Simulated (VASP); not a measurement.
# Rise of the light-hole to conduction transition energy along Γ-L in NaI when the gap widens from PBE to TB-mBJ

Rock-salt NaI, the host crystal of a common scintillator, has its direct gap at Γ. PBE gives the bands near Γ cheaply but makes the gap too small. When a better potential widens the gap, the curvature of the bands, and with it the carrier masses, must change too. We ask how much of that change follows from the gap alone, with the momentum matrix element between the band edges held fixed.

## From the Bloch equation to two bands

For a local potential $V$, the periodic part $u$ of a Bloch state obeys

$$\left[\frac{p^2}{2m_0}+V+\frac{\hbar}{m_0}\,\mathbf k\cdot\mathbf p+\frac{\hbar^2k^2}{2m_0}\right]u=E\,u .$$

We expand $u$ in the band-edge states at Γ: one s-like conduction state $S$ at energy $E_0$ and three p-like valence states $X,Y,Z$ at energy zero. Spin-orbit coupling is left out. Inversion symmetry removes every matrix element of $\mathbf p$ between states of equal parity. Cubic symmetry leaves a single number, $\langle S|p_x|X\rangle=\langle S|p_y|Y\rangle=\langle S|p_z|Z\rangle=p_{cv}$.

Let $\mathbf n$ be the unit vector along $\mathbf k$. For a p state pointing along a unit vector $\mathbf m$,

$$\langle S|\mathbf n\cdot\mathbf p|\mathbf m\rangle=p_{cv}\sum_i n_i m_i=p_{cv}\,\mathbf n\cdot\mathbf m .$$

Only the p state parallel to $\mathbf k$ couples; it forms the light-hole band. With $P=\hbar|p_{cv}|/m_0$, the phase absorbed into $S$, and remote bands kept only as diagonal terms with coefficients $c$ and $v$,

$$H=\begin{pmatrix}E_0+c\,\dfrac{\hbar^2k^2}{2m_0}&Pk\\[2mm]Pk&v\,\dfrac{\hbar^2k^2}{2m_0}\end{pmatrix}.$$

The difference of the two eigenvalues, with $D=c-v$, is

$$T(k)=\sqrt{\left(E_0+D\,\frac{\hbar^2k^2}{2m_0}\right)^2+4P^2k^2}.$$

The free-electron term contributes 1 to both $c$ and $v$ and cancels. The model now assumes that the remote-band parts cancel as well, so that $D=0$. Writing $P^2=E_P\,\hbar^2/2m_0$, we obtain

$$T(k)=\sqrt{E_0^2+4E_P\frac{\hbar^2k^2}{2m_0}},\qquad E_P=\frac{T^2-E_0^2}{4\,\hbar^2k^2/2m_0}.$$

For small $k$ the root expands to

$$T-E_0\simeq\frac{2E_P}{E_0}\,\frac{\hbar^2k^2}{2m_0}=\frac{\hbar^2k^2}{2\mu},\qquad \frac{m_0}{\mu}=\frac{2E_P}{E_0},$$

where $\mu$ is the reduced mass of electron and light hole. At fixed $E_P$, a wider gap means a slower rise.

## The numbers for NaI

The superscript A stands for PBE and B for TB-mBJ, both in the same cell. The starting structure was taken from the Crystallography Open Database.

| quantity | symbol | value | unit | origin |
| --- | --- | --- | --- | --- |
| direct gap at Γ, PBE | $E_0^{A}$ | 3.639 | eV | computed [1] |
| first path point along Γ-L | $k_1$ | 0.09341 | 1/Å | computed [1] |
| transition energy from the light-hole to the conduction band at k₁, PBE | $T^{A}(k_1)$ | 3.863 | eV | computed [1] |
| direct gap at Γ, TB-mBJ | $E_0^{B}$ | 5.567 | eV | computed [2] |

[1] Computed: VASP 6.6.1, plane waves and PAW, Kohn-Sham DFT, PBE.

[2] Computed: VASP 6.6.1, plane waves and PAW, Kohn-Sham DFT, TB-mBJ.

Constants: $\hbar^2/2m_0$ = 3.81 eV Å².

The free-electron energy at the first path point is

$$\frac{\hbar^2k_1^2}{2m_0}=3.81\ \text{eV Å}^2\times(0.09341\ \text{Å}^{-1})^2=0.03324\ \text{eV}.$$

The PBE transition energy then gives the effective Kane energy:

$$E_P^{A}=\frac{(3.863\ \text{eV})^2-(3.639\ \text{eV})^2}{4\times0.03324\ \text{eV}}=12.6\ \text{eV}.$$

We carry this value over to the TB-mBJ gap:

$$T^{B}(k_1)=\sqrt{(5.567\ \text{eV})^2+4\times12.6\ \text{eV}\times0.03324\ \text{eV}}=5.715\ \text{eV}.$$

The predicted rise is

$$\delta T^{B}=5.715\ \text{eV}-5.567\ \text{eV}=148\ \text{meV}.$$

A scissor correction, which shifts the conduction band rigidly, would instead keep the PBE rise:

$$\delta T^{sc}=3.863\ \text{eV}-3.639\ \text{eV}=224\ \text{meV}.$$

The corresponding reduced masses at the band edge are

$$\mu^{A}=\frac{3.639}{2\times12.6}\,m_0=0.144\,m_0,\qquad \mu^{B}=\frac{5.567}{2\times12.6}\,m_0=0.221\,m_0 .$$

The TB-mBJ bands themselves rise by 167 meV at the same point. Adding this rise to the gap gives the computed transition energy, and the same inversion as for PBE yields

$$E_P^{B}=\frac{(5.567\ \text{eV}+0.167\ \text{eV})^2-(5.567\ \text{eV})^2}{4\times0.03324\ \text{eV}}=14.2\ \text{eV}.$$

| step | symbol | value | unit |
| --- | --- | --- | --- |
| free-electron energy at k₁ | $\hbar^2k_1^2/2m_0$ | 0.03324 | eV |
| effective Kane energy, PBE | $E_P^{A}$ | 12.6 | eV |
| predicted transition energy at k₁ | $T^{B}(k_1)$ | 5.715 | eV |
| predicted rise above the gap | $\delta T^{B}$ | 148 | meV |
| rise if the bands were shifted rigidly (scissor) | $\delta T^{sc}$ | 224 | meV |
| reduced band-edge mass, PBE | $\mu^{A}$ | 0.144 | m₀ |
| reduced band-edge mass at the wider gap, constant E_P | $\mu^{B}$ | 0.221 | m₀ |
| afterwards: effective Kane energy of TB-mBJ | $E_P^{B}$ | 14.2 | eV |

| quantity | by hand | reference | unit | hand value less reference |
| --- | --- | --- | --- | --- |
| rise of the transition energy, constant E_P | 148 | 167 (a) | meV | −19.0 (−11.4 %) |
| rise of the transition energy, scissor | 224 | 167 (a) | meV | +57.0 (+34 %) |

(a) Full calculation, as in [2].

## What the miss says about $E_P$

The reference is a computed band structure, not a measurement. Constant $E_P$ falls 11.4 % below it and the scissor lies 34 % above it. From PBE to TB-mBJ the computed rise drops from 224 to 167 meV, by 57 meV. The wider gap alone would lower it to 148 meV, by 76 meV. The gap thus accounts for more than the whole change, and a larger effective $E_P$ takes part of it back. Since $m_0/\mu=2E_P/E_0$, a rigid shift amounts to letting $E_P$ grow in proportion to the gap, by about 53 %. The effective $E_P$ grows by only about 13 %. For NaI, constant $E_P$ is therefore the better of the two rules.

This growth does not prove that the momentum matrix element is larger in TB-mBJ. If $D$ is kept, the inversion returns

$$\frac{T^2-E_0^2}{4\,\hbar^2k^2/2m_0}=E_P+\frac{D\,E_0}{2}+\frac{D^2}{4}\,\frac{\hbar^2k^2}{2m_0},$$

whose last term is negligible here. A positive $D$ makes the effective value grow with the gap even when the true $E_P$ stays fixed. To explain the whole change, from 12.6 to 14.2 eV, $D$ would have to be about 1.7, and the true $E_P$ would lie between 9 and 10 eV in both calculations.

Such a $D$ is of the order of the free-electron term itself, so this cause is large enough. Its sign is argued, not shown: empty d-like states push the light-hole band down and so favour a positive $D$. Higher p-like states push the conduction band down, and the occupied iodine 5s band pushes the light-hole band up; both act against it. A real increase of the matrix element, through changed wave functions, remains a conjecture. The tendency of TB-mBJ to narrow bands would reduce the rise, so it cannot explain why the prediction is too low.

The model is confined to the neighbourhood of Γ. Towards L, other bands mix in strongly, and the two heavy-hole bands, which do not couple to $S$ at all, lie outside it.

## The next calculation

The next step is TB-mBJ with spin-orbit coupling, which is strong in the iodine p states and splits the valence edge. The upper edge moves up by a third of the splitting, so the gap becomes smaller. The rise at $k_1$ should also become smaller. Near Γ the light-hole state then has only two thirds of its weight in the p state parallel to $\mathbf k$, and as long as the splitting is small against the gap, this loss of coupling outweighs the steepening from the smaller gap. To separate $E_P$ from $D$, the momentum matrix element would have to be evaluated directly at Γ in both potentials; if $D$ is positive, it would give an $E_P$ below the effective values found here.

Measured cost of this study's runs, whether or not they are used above (VASP, NaI, 2 atoms, k-mesh 6×6×6, cutoff 350 eV), all on 4 MPI ranks of Intel Xeon Platinum 8259CL at 2.50GHz (Skylake/Cascade Lake), shared host:

| run | level | wall time |
| --- | --- | --- |
| relaxation of atoms | LDA | 4 s |
| SCF and bands | PBE | 19 s |
| SCF and bands | TB-mBJ | 81 s |
